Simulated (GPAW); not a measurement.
# YOF (P4/nmm): changed settings of a GW run in GPAW

Aim: change inputs of a GW run on YOF (P4/nmm) and see what moves.

Main program and level: GPAW 26.7.0; LDA and many-body steps on it, plane waves.

Report form: the programs' logs are mostly left out.

## (1) Set-up

The structure is tetragonal, space group P4/nmm (No. 129). The conventional cell has a = 3.832 Å, b = 3.832 Å, c = 5.447 Å, α = 90.00°, β = 90.00°, γ = 90.00°. Y has 4 O at 2.24 Å and 4 F at 2.48 Å nearest. Nearest to O lie 4 Y at 2.24 Å. F has 4 Y at 2.48 Å nearest. Farther neighbours and most contacts between anions are not listed.

Structure file:

```cif
data_structure
_symmetry_space_group_name_H-M 'P 1'
_symmetry_Int_Tables_number 1
_cell_length_a 3.8323
_cell_length_b 3.8323
_cell_length_c 5.4467
_cell_angle_alpha 90.000
_cell_angle_beta 90.000
_cell_angle_gamma 90.000
_cell_volume 79.99
loop_
_atom_site_label
_atom_site_type_symbol
_atom_site_fract_x
_atom_site_fract_y
_atom_site_fract_z
_atom_site_occupancy
Y1 Y 0.50000 0.00000 0.71148 1
Y2 Y 0.00000 0.50000 0.28852 1
O3 O 0.00000 0.00000 0.50000 1
O4 O 0.50000 0.50000 0.50000 1
F5 F 0.50000 0.50000 0.00000 1
F6 F 0.00000 0.00000 0.00000 1
```

The cell and positions are those that the Materials Project relaxed with its own functionals (PBE, PBE+U or r2SCAN), kept fixed.

## (2) Base

This step: GPAW 26.7.0; G0W0 on LDA, plane waves, PAW.

Now the one-shot GW correction: screening in the RPA, then the self-energy of the levels asked for.

Contents of run.py:

```python
import json
import numpy as np
from gpaw.mpi import world
from gpaw.response.g0w0 import G0W0

gw = G0W0('full.gpw',
    filename='gw',
    kpts=[0, 5],
    bands=(22, 26),
    ecut=39,
    nbands=44,
    integrate_gamma='WS',
    ppa=True)
gw.calculate()
res = {mode: {k: v for k, v in r.items() if k != 'sigma_eskwn'}
       for mode, r in gw.all_results.items()}

if world.rank == 0:
    with open('result.json', 'w') as f:
        json.dump(res, f, default=lambda x: x.tolist())
```

The run is started by

```console
$ mpirun -n 4 gpaw python run.py
```

It took 20 s on 4 MPI ranks of Arm Neoverse V1, shared host; peak memory 1.6 GiB; 79 s of CPU time.

Numbers from this step:

```
G0W0 gap on the points computed              : 6.984 eV
least direct G0W0 gap on the computed points : 7.251 eV
Z at the valence top                         : 0.7893
Z at the conduction bottom                   : 0.8698
starting gap on the mesh                     : 4.799 eV
k of the valence top                         : 0.25, 0.25, 0.5
k of the conduction bottom                   : 0, 0, 0
```

The gap on the mesh goes from 4.80 eV to 6.98 eV, a correction of +2.18 eV.

## (3) Treatment of q = 0

Edit run.py of step 2 so:

```diff
@@ -9,5 +9,5 @@
     bands=(22, 26),
-    ecut=39,
-    nbands=44,
-    integrate_gamma='WS',
+    ecut=52,
+    nbands=68,
+    integrate_gamma='1BZ',
     ppa=True)
```

The run is started by

```console
$ mpirun -n 4 gpaw python run.py
```

The job ended after 4.9 min (4 MPI ranks; peak memory 1.4 GiB).

Numbers from this step:

| Item | Value |
| --- | --- |
| G0W0 gap on the points computed | 6.415 eV |
| least direct G0W0 gap on the computed points | 6.696 eV |
| Z at the valence top | 0.7994 |
| Z at the conduction bottom | 0.8657 |
| starting gap on the mesh | 4.799 eV |
| k of the valence top | 0.25, 0.25, 0.5 |
| k of the conduction bottom | 0, 0, 0 |

Against G0W0 in GPAW (4×4×2 mesh, 44 bands, screening to 39 eV, Godby-Needs plasmon pole), the gap moves by −0.568 eV.

## (4) Unknown kernel

This step: G0W0 with a vertex from the B3LYP kernel on LDA, plane waves, PAW.

Edit run.py of step 3 so:

```diff
@@ -11,4 +11,5 @@
     nbands=68,
-    integrate_gamma='1BZ',
-    ppa=True)
+    integrate_gamma='WS',
+    ppa=True,
+    xc='B3LYP')
 gw.calculate()
```

The run is started by

```console
$ mpirun -n 4 gpaw python run.py
```

Elapsed: 12 s, on 4 MPI ranks; peak memory 0.59 GiB.

The run stopped with an error after 12 s.

The program's words: AttributeError: 'XCFlags' object has no attribute 'xc'

The fault put into this input: unknown kernel.

## (5) The runs together

Times are wall times on 4 MPI ranks of Arm Neoverse V1, shared host, good to a factor of about two.

| run | mesh | bands | screening cutoff (eV) | DFT gap (eV) | gap on the mesh (eV) | direct (eV) | time |
| --- | --- | --- | --- | --- | --- | --- | --- |
| base | 4×4×2 | 44 | 39 | 4.799 | 6.984 | 7.251 | 20 s |
| treatment of q = 0 | 4×4×2 | 68 | 52 | 4.799 | 6.415 | 6.696 | 4.9 min |

## (6) Summary of results

```yaml
base: 6.984 eV
treatment_of_q_0: 6.415 eV
known_limits: not at the basis limit; no spin-orbit coupling; coarse k mesh
```

In words: Treatment of q = 0: −0.568 eV against base (keys changed: ecut_chi, nbands and integrate_gamma; the shift is their joint effect). Bands and cutoff are finite, so the gap is not at the basis limit. The miss can reach some tenths of an eV and take either sign; the mesh is an error of its own. These stock PAW sets were not made for GW. In the G0W0 runs levels were corrected at 2 k points alone, so a gap called «on the mesh» is the least over those, and an edge elsewhere would be missed. The 4×4×2 mesh is coarse for this cell, which bears on the long-range parts of exchange and screening. The many-body steps are scalar-relativistic: spin-orbit coupling is not in them.

[Paths, hosts, dates, memory and timing lines, banners, echoed tables and standing remarks are left out of the program output.]

[Logs are printed without paths, hosts, clocks, repeated set-up lines and the standing remarks that a program may print on its own settings, such as how far it seeks lower states.]

[Runs of the session that timed out or met a known fault of the program may be left out.]

[Hosts, paths, dates, database ids (printed as entryN), source tags and the programs' standing remarks are cut or masked in the printed files.]
